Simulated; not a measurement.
# Formation energy and levels of the complex V_Cd-V_Se in CdSe (P6_3mc), part 2 of 2

Charge states of V_Cd-V_Se in CdSe (P6_3mc), set against the band edges. Model: a cell of 72 host atoms with 1 Cd and 1 Se taken out.

Place-levels on r2SCAN runs: charge-transition levels and formation energies with image-charge correction and potential alignment at the atomic sites; PAW set soft_1.

So far. Step 3 (Placing the levels, r2SCAN): Under r2SCAN the gap is 1.10 eV, (+2/+1) 0.00 (with band filling), (+1/0) -0.01 (outside the gap) (with band filling), (0/−1) 2.01 (outside the gap), (−1/−2) 0.90 eV.

## Step 4: Effect of the sampling

The relaxations' own energies give the levels at their sampling, for comparison.

File levels.relax_mesh.yaml:

```yaml
host:
  run: host.relax.run
states: [qm2.relax.run, qm2_M2.relax.run, qm1_M1.relax.run, q0.relax.run, q0_M2.relax.run, qp1_M1.relax.run, qp2.relax.run, qp2_M2.relax.run]
chemical_potentials:
  Cd:
    energy: -8268.253598
    dataset: "<sha256 of the dataset>"
  Se:
    energy: -5478.140172
    dataset: "<sha256 of the dataset>"
```

Command:

```bash
dft place-levels levels.relax_mesh.yaml -- --threads 32 --pin off --max-ram 56524MiB --backend cuda --max-vram 78GiB
```

The program printed:

```text
[...]
(+1/0) 0.000 eV above the valence edge (-0.048 eV without the band-filling correction), 1.102 eV under the conduction edge
(0/-1) 2.060 eV above the valence edge, in the conduction band; not on the lower envelope
[...]
formation energy of charge +2: +3.963 eV with the Fermi level at the valence edge
formation energy of charge +1: +3.963 eV with the Fermi level at the valence edge
formation energy of charge 0: +3.963 eV with the Fermi level at the valence edge
formation energy of charge -1: +6.022 eV with the Fermi level at the valence edge
formation energy of charge -2: +6.969 eV with the Fermi level at the valence edge
  edges by r2scan, gap 1.102 eV; the host is sampled to repeats of 19.24 Å
[... the lines on each state left out ...]
```

The job ended after 0.23 s (32 threads of Arm Neoverse V2, shared host).

Levels between neighbouring charges, in eV above the valence top:

```tsv
	gap (eV)	(+2/+1)	(+1/0)	(0/−1)	(−1/−2)
one point at (¼, ¼, ¼)	1.10	0.00	0.00	2.06	0.95
a 2×2×2 shifted mesh	1.10	0.00	-0.01	2.01	0.90
```

Going from one point at (¼, ¼, ¼) to a 2×2×2 shifted mesh moves the levels that carry no band-filling term by up to 0.05 eV and formation energies against the elements by up to 0.14 eV; band-filling terms, which differ between samplings, are in these energies.

## Step 5: Placing the levels, PBEsol

PBEsol on the same structure is run to see how far the result rests on the functional, though not on the errors that semilocal functionals share; the sampling changes too, to one point at (¼, ¼, ¼), so differences hold both changes.

File qm2.pbesol/input.yaml:

```yaml
crystal:
  checkpoint: "../qm2.relax.run"
  host: checkpoint
total_charge: -2
basis:
  ecutwfc: 420
  xc_grid: 2
hamiltonian:
  xc: pbesol
  pseudopotentials: { kind: paw, paw: { folder: soft_1 }, xc_functional: pbe }
kpoints:
  mp_grid: { grid: [1, 1, 1], shift: [0.25, 0.25, 0.25] }
scf:
  occupations: { method: fermi_dirac, width: 0.01 }
  max_iter: 80
output:
  forces: true
  eigenvalues: true
  charged_corrections:
    epsilon: [8.02, 8.02, 8.09]
    static_epsilon: [11.43, 11.43, 12.09]
    defect_position: [0.5, 0.666667, 0.469]
  eigenstates: { localisation: true }
  populations: true
checkpoint:
  write: "../qm2.pbesol.run"
  compress: false
  write_wavefunctions: false
  write_every: 100000
```

Wall time 4 s (1 × NVIDIA GB200 with 32 threads); peak memory 2 GiB.

File levels.pbesol.yaml:

```yaml
host:
  run: host.pbesol.run
states: [qm2.pbesol.run, qm2_M2.pbesol.run, qm1_M1.pbesol.run, q0.pbesol.run, q0_M2.pbesol.run, qp1_M1.pbesol.run, qp2.pbesol.run, qp2_M2.pbesol.run]
geometry_from:
  qm2.pbesol.run: qm2.relax.run
  qm2_M2.pbesol.run: qm2_M2.relax.run
  qm1_M1.pbesol.run: qm1_M1.relax.run
  q0.pbesol.run: q0.relax.run
  q0_M2.pbesol.run: q0_M2.relax.run
  qp1_M1.pbesol.run: qp1_M1.relax.run
  qp2.pbesol.run: qp2.relax.run
  qp2_M2.pbesol.run: qp2_M2.relax.run
  host.pbesol.run: host.relax.run
chemical_potentials:
  Cd:
    energy: -8184.132561
    dataset: "<sha256 of the dataset>"
  Se:
    energy: -5424.216155
    dataset: "<sha256 of the dataset>"
```

Command:

```bash
dft place-levels levels.pbesol.yaml -- --threads 32 --pin off --max-ram 56524MiB --backend cuda --max-vram 78GiB
```

The program printed:

```text
[...]
(0/-1) 1.655 eV above the valence edge (+2.053 eV without the band-filling correction), in the conduction band; not on the lower envelope
[...]
formation energy of charge +2: +3.418 eV with the Fermi level at the valence edge
formation energy of charge +1: +3.418 eV with the Fermi level at the valence edge
formation energy of charge 0: +3.418 eV with the Fermi level at the valence edge
formation energy of charge -1: +5.073 eV with the Fermi level at the valence edge
formation energy of charge -2: +6.436 eV with the Fermi level at the valence edge
  edges by pbesol, gap 0.489 eV; the host is sampled to repeats of 19.24 Å
[... the lines on each state left out ...]
```

Elapsed: 0.47 s, on 32 threads.

Under PBEsol the gap is 0.49 eV, (+2/+1) 0.00 (with band filling), (+1/0) 0.00 (with band filling), (0/−1) 1.66 (outside the gap) (with band filling), (−1/−2) 1.36 (outside the gap) (with band filling) eV.

## Step 6: Cost and result

Levels between neighbouring charges, in eV above each run's own valence top:

```tsv
	gap (eV)	(+2/+1)	(+1/0)	(0/−1)	(−1/−2)	GPU time a state at this stage (restarts are quicker than cold starts)
r2SCAN, 2×2×2 shifted mesh	1.10	0.00	-0.01	2.01	0.90	21 s
PBEsol on r2SCAN structures, (¼, ¼, ¼)	0.49	0.00	0.00	1.66	1.36	6.9 s
```

## Step 7: Summary of results

- gap of the host: 1.10 eV (r2SCAN)
- level (plus 2/plus 1): 0.00 eV above the valence top, not a change between lowest states (-0.31 eV above the valence top without the band-filling term)
- level (plus 1/0): 0.01 eV below the valence top, not a change between lowest states (-0.05 eV above the valence top without the band-filling term)
- level (0/minus 1): 2.01 eV above the valence top, past the conduction bottom, not a change between lowest states
- level (minus 1/minus 2): 0.90 eV above the valence top, not a change between lowest states
- lowest of the charges placed, just above the valence top (0.02 eV): 0
- lowest of the charges placed, just below the conduction bottom (0.02 eV): 0
- lowest formation energy at mid-gap of the charges run, elemental references: 3.92 eV

Of the charges placed (−2, −1, 0, +1 and +2), 0 is the lowest from 0.02 eV above the valence top to 0.02 eV below the conduction bottom, a gap of 1.10 eV. States placed: +2 at 0 μB and 2 μB; +1 at 1 μB; 0 at 0 μB and 2 μB; −1 at 1 μB; −2 at 0 μB and 2 μB. Other spin states or structures, where not listed, weren't placed. The program finds carriers beyond a band edge of the host and adds a band-filling term at charge +1 (-0.04 eV) and +2 (-0.35 eV); steps to such a charge show no bound level, and a defect level inside a band would be read the same way. Going from one point at (¼, ¼, ¼) to a 2×2×2 shifted mesh moves the levels that carry no band-filling term by up to 0.05 eV and formation energies against the elements by up to 0.14 eV; band-filling terms, which differ between samplings, are in these energies. Keep in mind: r2SCAN makes the gap too small and tends to spread out bound carriers; spin–orbit coupling, which can matter with heavy atoms, is left out; force components of up to 0.15 eV/Å remain in a run at the final settings.

[Logs are printed without paths, hosts, clocks, repeated set-up lines and the standing remarks that a program may print on its own settings, such as how far it seeks lower states.]

[Hosts, paths, dates, database ids (printed as entryN), source tags and the programs' standing remarks are cut or masked in the printed files.]

[Where a table of states has a column of steps, it counts the stored structures, which are thinned; the runs took as many ionic steps or more.]

[A defect's name tells the site on which it was built; relaxed atoms can leave that site.]

[For some hosts the program warned that the k-mesh of the response run may be too coarse for force constants and the static dielectric constant; such warnings are not shown here.]
